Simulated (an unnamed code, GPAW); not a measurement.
# MgBr2 (model structure) sheet: optical absorption

A sheet has no bulk dielectric constant, so the results for MgBr2 (model structure) are given per area. The cell was made here by substitution or stacking, whether or not such a phase is known. The cell is first relaxed with the unnamed code.

Calculated with GPAW 26.7.0; DFT, RPBE, plane-wave PAW (GPAW data sets), scalar-relativistic, RPA, optical limit.

### 1. The structure

The cell holds 3 atoms: 2 Br and 1 Mg. Cell: a = 3.802 Å, b = 3.802 Å, c = 30.118 Å, α = 90.0°, β = 90.0°, γ = 120.0°. All I replaced by Br in a single layer of MgI2. Vacuum lies along c. The height across the vacuum is the one that the program set for its solve, not the one typed.

As a file:

```cif
data_structure
_symmetry_space_group_name_H-M 'P 1'
_symmetry_Int_Tables_number 1
_cell_length_a 3.8021
_cell_length_b 3.8021
_cell_length_c 30.1184
_cell_angle_alpha 90.000
_cell_angle_beta 90.000
_cell_angle_gamma 120.000
_cell_volume 377.06
loop_
_atom_site_label
_atom_site_type_symbol
_atom_site_fract_x
_atom_site_fract_y
_atom_site_fract_z
_atom_site_occupancy
Br1 Br 0.00000 0.00000 0.37517 1
Br2 Br 0.66667 0.33333 0.27028 1
Mg3 Mg 0.33333 0.66667 0.32273 1
```

### 2. Relaxation

The structure was built or cut out here, so it is relaxed before any spectrum is computed.

This step: DFT, RPBE, plane-wave PAW, default files, scalar-relativistic, relaxation (unnamed code).

File input.yaml:

```yaml
crystal:
  lattice:
    - [3.80208115, 0.0, 0.0]
    - [-1.90104057, 3.29269886, 0.0]
    - [0.0, 0.0, 19.44]
  atoms:
    - { symbol: Br, position: [0.0, 0.0, 0.58125559] }
    - { symbol: Br, position: [0.66666667, 0.33333333, 0.41874441] }
    - { symbol: Mg, position: [0.33333333, 0.66666667, 0.5] }
  periodic: [true, true, false]
kpoints:
  mp_grid: { grid: [7, 7, 1] }
scf:
  occupations: { method: fermi_dirac, width: 0.05 }
hamiltonian:
  xc: rpbe
output:
  forces: true
  stress: true
relax:
  f_tol: 0.02
  max_steps: 50
  cell: {}
```

On the command line:

```
$ dft run input.yaml --threads 1 --pin off --max-ram 4096MiB --backend cpu --events-out ev --progress --plain --runs-dir out
```

Numbers of over 12 decimals in the logs are rounded to 6 here.

What it wrote:

```text
Warning: crystal.periodic: the lattice vector that does not repeat stood 0.000° off the slab's normal, 19.440 Å along it as the deck builds it. The run solves the slab on a vector along the normal, 30.118 Å long, with every atom where it was (on the deck's vector they left 16.28 Å outside them, and the widest stretch free of ions among them is 1.58 Å). A fractional position that the run reports is one of the run's ce [...]
crystal.periodic: the lattice vector that does not repeat stood 0.000° off the slab's normal, 19.440 Å along it as the deck builds it. The run solves the slab on a vector along the normal, 30.118 Å long, with every atom where it was (on the deck's vector they left 16.28 Å outside them, and the widest stretch free of ions among them is 1.58 Å). A fractional position that the run reports is one of the run's cell, which [...]
Engine: dft, aarch64-unknown-linux-gnu
Pseudopotentials: kind: paw
Pseudopotential: Br, paw, valence charge 7, recommended cutoff 420 eV (normal), Br.paw
Pseudopotential: Mg, paw, valence charge 10, recommended cutoff 420 eV (normal), Mg.paw
Functional definition: RPBE
  parameter kappa = 0.804
  parameter beta = 0.066725
  exchange = rpbe_x(kappa = kappa, mu = beta*pi^2/3)
  correlation = pbe_c(beta = beta)
Crystal: 3 atoms, lattice volume = 377.056 Å³
Basis set: ecut = 420 eV, 7385 PW (Γ), exchange–correlation on 54×54×432 points (8 copies of the dense FFT grid, shifted against one another)
Bands: 16, of which v1, the nominal top of the filled ones, is band 12 counted from 1 (11 counted from 0)
Symmetry: 12 space group operations
Space group: P-3m1 (ITA 164), of the structure as read, at distance tolerance 7.2e-5 Å
k-points: 8 of 49
Non-local potential: Br, projectors of the file, l = 0: 2, l = 1: 2, l = 2: 2
Non-local potential: Mg, projectors of the file, l = 0: 3, l = 1: 2, l = 2: 1
PAW form: soft (Blöchl's): semilocal exchange-correlation on the pseudo side does not see the compensation charge
PAW frozen core: Br, regenerated for the run's functional, and the local potential with it (the file was generated under x = pbe(κ = 0.804, μ = 0.219515), c = pbe(β = 0.066725))
PAW frozen core: Mg, regenerated for the run's functional, and the local potential with it (the file was generated under x = pbe(κ = 0.804, μ = 0.219515), c = pbe(β = 0.066725))
PAW one-centre angular grid: Br, 110 points (default); XC on 64 Gauss nodes
PAW one-centre angular grid: Mg, 110 points (default); XC on 64 Gauss nodes
Initial density: superposition of atomic densities (neutral atoms: chi_scale 0, normalization atom), corrected by the library's trained network
Initial wavefunctions: pseudopotential atomic-orbital guess
Functional: x = rpbe, c = pbe(β = 0.066725)
SCF iter   1: F=—  HF=-7510.043834 eV  |F-HF|=—  |Δ(HF+E_count)|=         —  Δρ=9.55e-4  dr2=4.27e-3  ethr=1.77e-3  ⟨swp⟩=15.5  Hψ=1268  notcnv=0
preconditioner: auto → none  [insulator: Δε(μ)=4.824 eV  Ē_g=11.555 eV  σ=0.050 eV  W_gap=1.00  n_scr=16 (ndim 8)  ℏωp=7.6 eV  f_vac=0.764  D(μ)=0.00/eV (n_scr^D=0)  ε∞_Penn≈1.4]
SCF iter   2: F=—  HF=-7510.045225 eV  |F-HF|=—  |Δ(HF+E_count)|=   1.39e-3  Δρ=5.25e-4  dr2=2.00e-3  ethr=1.78e-5  ⟨swp⟩=3.4  Hψ=408  notcnv=0
SCF iter   3: F=—  HF=-7510.044899 eV  |F-HF|=—  |Δ(HF+E_count)|=   3.27e-4  Δρ=2.77e-4  dr2=1.76e-4  ethr=8.32e-6  ⟨swp⟩=2.1  Hψ=194  notcnv=0
SCF iter   4: F=—  HF=-7510.045074 eV  |F-HF|=—  |Δ(HF+E_count)|=   1.76e-4  Δρ=7.24e-5  dr2=2.03e-5  ethr=7.35e-7  ⟨swp⟩=3.2  Hψ=289  notcnv=0
SCF iter   5: F=—  HF=-7510.045165 eV  |F-HF|=—  |Δ(HF+E_count)|=   9.11e-5  Δρ=1.39e-5  dr2=1.10e-6  ethr=8.46e-8  ⟨swp⟩=2.2  Hψ=215  notcnv=0
SCF iter   6: F=-7510.045166 eV  HF=-7510.045166 eV  |F-HF|=5.66e-8  |Δ(HF+E_count)|=   9.23e-7  Δρ=3.08e-6  dr2=3.26e-8  ethr=4.17e-10  ⟨swp⟩=5.1  Hψ=709  notcnv=0
SCF 1 converged in 6 iterations: F = -7510.045166 eV  dr2 = 3.26e-8
  greatest PAW one-centre occupation: 1.000 electrons in one spin orbital (limit 2), on the Mg atom at site 2 (counted from 0), in its partial waves of l = 0
relax step   1: F+E_penalty+E_count = -7510.04516608 eV  Δ(F+E_penalty+E_count) = +0.000e0 eV  max|allowed force component| = 9.953e-2 eV/Å  Δτ_max = 0.0000 Å  P = +1.632 N/m  Ω = 377.056 Å³  fix = [c, alpha, beta]  reactions: c +0.000 N/m  (6 SCF iters, dr2 threshold 1.00e-7 eV, accepted)
Crystal: 3 atoms, lattice volume = 395.744 Å³
Basis set: ecut = 420 eV, 7817 PW (Γ), exchange–correlation on 54×54×432 points (8 copies of the dense FFT grid, shifted against one another)
Initial density: handed on by an earlier stage of this run
Initial wavefunctions: those handed on with the density
iter 1 solved again at ethr=4.02e-5 eV; its pass at ethr=3.10e-3 eV (dr2=9.66e-3 eV) is discarded
SCF iter   1: F=—  HF=-7510.086077 eV  |F-HF|=—  |Δ(HF+E_count)|=         —  Δρ=1.32e-3  dr2=1.08e-2  ethr=4.02e-5  ⟨swp⟩=3.5  Hψ=1222  notcnv=0
preconditioner: auto → none  [insulator: Δε(μ)=4.905 eV  Ē_g=11.537 eV  σ=0.050 eV  W_gap=1.00  n_scr=16 (ndim 8)  ℏωp=7.5 eV  f_vac=0.771  D(μ)=0.00/eV (n_scr^D=0)  ε∞_Penn≈1.4]
SCF iter   2: F=—  HF=-7510.083905 eV  |F-HF|=—  |Δ(HF+E_count)|=   2.17e-3  Δρ=5.87e-4  dr2=1.82e-3  ethr=4.02e-5  ⟨swp⟩=2.0  Hψ=197  notcnv=0
SCF iter   3: F=—  HF=-7510.083691 eV  |F-HF|=—  |Δ(HF+E_count)|=   2.14e-4  Δρ=2.68e-4  dr2=5.26e-4  ethr=7.58e-6  ⟨swp⟩=2.8  Hψ=213  notcnv=0
SCF iter   4: F=—  HF=-7510.083644 eV  |F-HF|=—  |Δ(HF+E_count)|=   4.71e-5  Δρ=6.48e-5  dr2=9.80e-6  ethr=2.19e-6  ⟨swp⟩=2.8  Hψ=208  notcnv=0
SCF iter   5: F=—  HF=-7510.083721 eV  |F-HF|=—  |Δ(HF+E_count)|=   7.73e-5  Δρ=1.38e-5  dr2=9.66e-7  ethr=4.08e-8  ⟨swp⟩=2.8  Hψ=257  notcnv=0
SCF iter   6: F=-7510.083721 eV  HF=-7510.083721 eV  |F-HF|=8.02e-9  |Δ(HF+E_count)|=   6.14e-9  Δρ=2.30e-6  dr2=1.13e-8  ethr=1.25e-9  ⟨swp⟩=7.0  Hψ=570  notcnv=0
SCF 2 converged in 6 iterations: F = -7510.083721 eV  dr2 = 1.13e-8
relax step   2: F+E_penalty+E_count = -7510.08372102 eV  Δ(F+E_penalty+E_count) = -3.855e-2 eV  max|allowed force component| = 2.208e-1 eV/Å  Δτ_max = 0.0874 Å  P = +0.977 N/m  Ω = 395.744 Å³  energy of the carried Pulay correction = -2.079e-4 eV  fix = [c, alpha, beta]  reactions: c +0.000 N/m  (6 SCF iters, dr2 threshold 3.00e-7 eV, accepted)
Crystal: 3 atoms, lattice volume = 404.214 Å³
Basis set: ecut = 420 eV, 7961 PW (Γ), exchange–correlation on 54×54×432 points (8 copies of the dense FFT grid, shifted against one another)
iter 1 solved again at ethr=1.10e-5 eV; its pass at ethr=3.10e-3 eV (dr2=2.65e-3 eV) is discarded
SCF iter   1: F=—  HF=-7510.099055 eV  |F-HF|=—  |Δ(HF+E_count)|=         —  Δρ=4.14e-4  dr2=2.68e-3  ethr=1.10e-5  ⟨swp⟩=3.2  Hψ=1125  notcnv=0
preconditioner: auto → none  [insulator: Δε(μ)=4.824 eV  Ē_g=11.434 eV  σ=0.050 eV  W_gap=1.00  n_scr=16 (ndim 8)  ℏωp=7.4 eV  f_vac=0.769  D(μ)=0.00/eV (n_scr^D=0)  ε∞_Penn≈1.4]
SCF iter   2: F=—  HF=-7510.098447 eV  |F-HF|=—  |Δ(HF+E_count)|=   6.08e-4  Δρ=2.25e-4  dr2=6.24e-4  ethr=1.10e-5  ⟨swp⟩=2.1  Hψ=204  notcnv=0
SCF iter   3: F=—  HF=-7510.098292 eV  |F-HF|=—  |Δ(HF+E_count)|=   1.55e-4  Δρ=9.56e-5  dr2=3.57e-5  ethr=2.60e-6  ⟨swp⟩=2.6  Hψ=181  notcnv=0
SCF iter   4: F=—  HF=-7510.098362 eV  |F-HF|=—  |Δ(HF+E_count)|=   7.01e-5  Δρ=1.98e-5  dr2=2.74e-6  ethr=1.49e-7  ⟨swp⟩=3.0  Hψ=223  notcnv=0
SCF iter   5: F=-7510.098363 eV  HF=-7510.098363 eV  |F-HF|=1.07e-8  |Δ(HF+E_count)|=   1.42e-6  Δρ=3.63e-6  dr2=8.40e-8  ethr=1.25e-9  ⟨swp⟩=7.5  Hψ=618  notcnv=0
SCF 3 converged in 5 iterations: F = -7510.098363 eV  dr2 = 8.40e-8
relax step   3: F+E_penalty+E_count = -7510.09836325 eV  Δ(F+E_penalty+E_count) = -1.464e-2 eV  max|allowed force component| = 3.852e-2 eV/Å  Δτ_max = 0.0173 Å  P = +0.215 N/m  Ω = 404.214 Å³  energy of the carried Pulay correction = -2.989e-4 eV  fix = [c, alpha, beta]  reactions: c +0.000 N/m  (5 SCF iters, dr2 threshold 3.00e-7 eV, accepted)
[...]
relax step   4: F+E_penalty+E_count = -7510.09908150 eV  Δ(F+E_penalty+E_count) = -7.182e-4 eV  max|allowed force component| = 1.824e-3 eV/Å  Δτ_max = 0.0020 Å  P = +0.015 N/m  Ω = 407.025 Å³  energy of the carried Pulay correction = -3.286e-4 eV  fix = [c, alpha, beta]  reactions: c +0.000 N/m  (5 SCF iters, dr2 threshold 9.27e-8 eV, accepted)
Initial wavefunctions: pseudopotential atomic-orbital guess (no wavefunctions were taken with the density)
iter 1 solved again at ethr=4.50e-6 eV; its pass at ethr=3.10e-3 eV (dr2=1.08e-3 eV) is discarded
SCF iter   1: F=—  HF=-7510.099091 eV  |F-HF|=—  |Δ(HF+E_count)|=         —  Δρ=2.31e-5  dr2=1.28e-7  ethr=4.50e-6  ⟨swp⟩=3.9  Hψ=1618  notcnv=0
eigensolver tolerance schedule: the retry pair's looser diagonalisation over-reported the residual by 8439.00 of it (diagonalisation noise at an unbounded share of the residual, at the tolerance the schedule requests for it); recorded, not acted on — ethr = c·dr2/N_el stays at c = 1.0e-1
preconditioner: auto → none  [insulator: Δε(μ)=4.785 eV  Ē_g=11.405 eV  σ=0.050 eV  W_gap=1.00  n_scr=16 (ndim 8)  ℏωp=7.4 eV  f_vac=0.769  D(μ)=0.00/eV (n_scr^D=0)  ε∞_Penn≈1.4]
SCF iter   2: F=—  HF=-7510.099252 eV  |F-HF|=—  |Δ(HF+E_count)|=   1.60e-4  Δρ=1.16e-5  dr2=2.99e-8  ethr=5.33e-10  ⟨swp⟩=5.4  Hψ=432  notcnv=0
SCF iter   3: F=—  HF=-7510.099304 eV  |F-HF|=—  |Δ(HF+E_count)|=   5.26e-5  Δρ=1.42e-6  dr2=1.08e-9  ethr=1.24e-10  ⟨swp⟩=3.2  Hψ=285  notcnv=0
SCF iter   4: F=—  HF=-7510.099306 eV  |F-HF|=—  |Δ(HF+E_count)|=   2.18e-6  Δρ=2.94e-7  dr2=1.62e-10  ethr=4.51e-12  ⟨swp⟩=2.9  Hψ=258  notcnv=0
SCF iter   5: F=—  HF=-7510.099306 eV  |F-HF|=—  |Δ(HF+E_count)|=   1.49e-7  Δρ=1.25e-7  dr2=9.80e-11  ethr=1.00e-12  ⟨swp⟩=3.0  Hψ=218  notcnv=0
SCF iter   6: F=-7510.099306 eV  HF=-7510.099306 eV  |F-HF|=5.60e-9  |Δ(HF+E_count)|=   1.36e-9  Δρ=4.89e-8  dr2=2.91e-12  ethr=1.00e-12  ⟨swp⟩=7.0  Hψ=768  notcnv=0
SCF 5 converged in 6 iterations: F = -7510.099306 eV  dr2 = 2.91e-12
relax step   5: F+E_penalty+E_count = -7510.09930646 eV  Δ(F+E_penalty+E_count) = -2.250e-4 eV  max|allowed force component| = 1.712e-3 eV/Å  Δτ_max = 0.0000 Å  P = +0.012 N/m  Ω = 407.025 Å³  fix = [c, alpha, beta]  reactions: c +0.000 N/m  stress off target by 1.22e-2 N/m on what of the cell is left free  SCF on the basis re-selected at this cell (its energy is not comparable with the rows above)  (6 SCF iters)
basis re-selected at this cell: Δ(F+E_penalty+E_count) = -2.250e-4 eV, ΔP = -0.003 N/m vs the last step (what re-selecting the basis moved, of the pressure what is left beyond the Pulay correction that the steps carried, after the strain that the cell walked since its last selection, with what the two solves' SCF thresholds leave and, on support functions, any second-order correction that the steps lacked; it is no m [...]
SCF converged after 6 iterations
Free energy (F): -7510.099306 eV
Harris-Foulkes:  -7510.099306 eV  (|F-HF|=5.60e-9)
Internal energy: -7510.099306 eV  (E = F + TS)
E sigma→0 (E₀):  -7510.099306 eV
Fermi energy:    -5.001225 eV
--- Per-component energies (eV) ---
  E_band       = -639.300622
  E_kinetic    = 342.381613
  E_local      = -25539.246695  (includes V_loc(G=0)·N_el)
  E_nonlocal   = 234.637533
  E_hartree    = 12309.175706
  E_xc         = -559.430536
  E_vxc        = -244.083994  (∫ρ·V_xc dr)
  E_paw        = -4800.195735  (= ΣΔE_a)
  E_vpaw       = -51.340428  (= ΣTr[D̂ρ^β])
  E_aug_tail   = -0.000009  (compensation charges beyond the density's cutoff)
  E_ewald      = 10502.723346
  E_core_change = -0.144528  (= ΣΔE_core)
  E_smearing   = -0.000000  (= −TS)
  E_closure    = 0.000000  (closes the sum)
  Σ components = -7510.099306   (vs F -7510.099306, Δ=0.00e0)
--- Forces (eV/Å), atoms counted from 1 ---
  atom   1  Br    -0.00000000     0.00000000     0.00171225
  atom   2  Br     0.00000000    -0.00000000    -0.00171225
  atom   3  Mg     0.00000000     0.00000000     0.00000000
  max |Σ_I F_I| component: 1.85e-17 eV/Å
--- 2D stress c σ (N/m, compression-positive) ---
        0.012153      -0.000000      -0.000000
        0.000000       0.012153       0.000000
       -0.000000       0.000000       0.000000
  P = ½ c Tr σ = 0.0122 N/m
--- Relaxed structure (4 steps of the walk, 4 accepted, 1 SCFs on fresh bases) ---
  F+E_penalty+E_count = -7510.09930646 eV   max|allowed force component| = 1.712e-3 eV/Å   (the final SCF, on the basis selected at the relaxed cell)
  cell:  # Å, volume = 407.0255 Å³
    - [3.950293, -2.999281836929422e-9, 0]
    - [-1.975146, 3.421054, 0]
    - [0, 0, 30.118435]
  atoms:
    - { symbol: Br, position: [-1.5316744022828695e-18, -7.658372006378696e-19, 0.372910] }
    - { symbol: Br, position: [0.666667, 0.333333, 0.272542] }
    - { symbol: Mg, position: [0.333333, 0.666667, 0.322726] }
```

Elapsed: 15 s, on 1 thread of Arm Neoverse V1, shared host; peak memory 0.45 GiB.

With the open boundary the program solves in a cell lengthened to 30.1 Å along the normal; volumes below are of that cell.

Relaxation path:

```tsv
step	energy less that of the first step (eV)	largest force component (eV/Å)	volume (Å³)
1	0.0000	0.0995	377.06
2	-0.0386	0.2208	395.74
3	-0.0532	0.0385	404.21
4	-0.0539	0.0018	407.03
5*	-0.0541	0.0017	407.03
```

Relaxation steps marked * repeat the geometry before them on a plane-wave basis chosen anew for their cell, so energy and pressure can jump there.

Forces are held to the 12 operations that the run works with; a distortion that breaks them can't arise in this run.

```tsv
cell as run	before	after	change
a (Å)	3.802	3.950	+3.9 %
b (Å)	3.802	3.950	+3.9 %
```

The atoms that moved most (Å, along periodic axes as changes of fractional coordinates times the final cell, across vacuum about the mean position):

```tsv
atom	dx	dy	dz	length
Br2	0.000	0.000	0.068	0.068
Br1	0.000	0.000	-0.068	0.068
```

Final coordinates:

```xyz
3
Lattice="3.9503 0.0000 0.0000 -1.9751 3.4211 0.0000 0.0000 0.0000 30.1184" Properties=species:S:1:pos:R:3
Br    0.0000    0.0000   11.2315
Br    1.9751    1.1404    8.2085
Mg    0.0000    2.2807    9.7200
```

The relaxation ends with a largest force component of 0.0017 eV/Å.

(Continued in part 2 of 2.)

[Machine, clock and banner lines and Python warnings are left out of the logs.]

[Logs are printed without paths, hosts, clocks, repeated set-up lines and the standing remarks that a program may print on its own settings, such as how far it seeks lower states.]

[Hosts, paths, dates, database ids (printed as entryN), source tags and the programs' standing remarks are cut or masked in the printed files.]
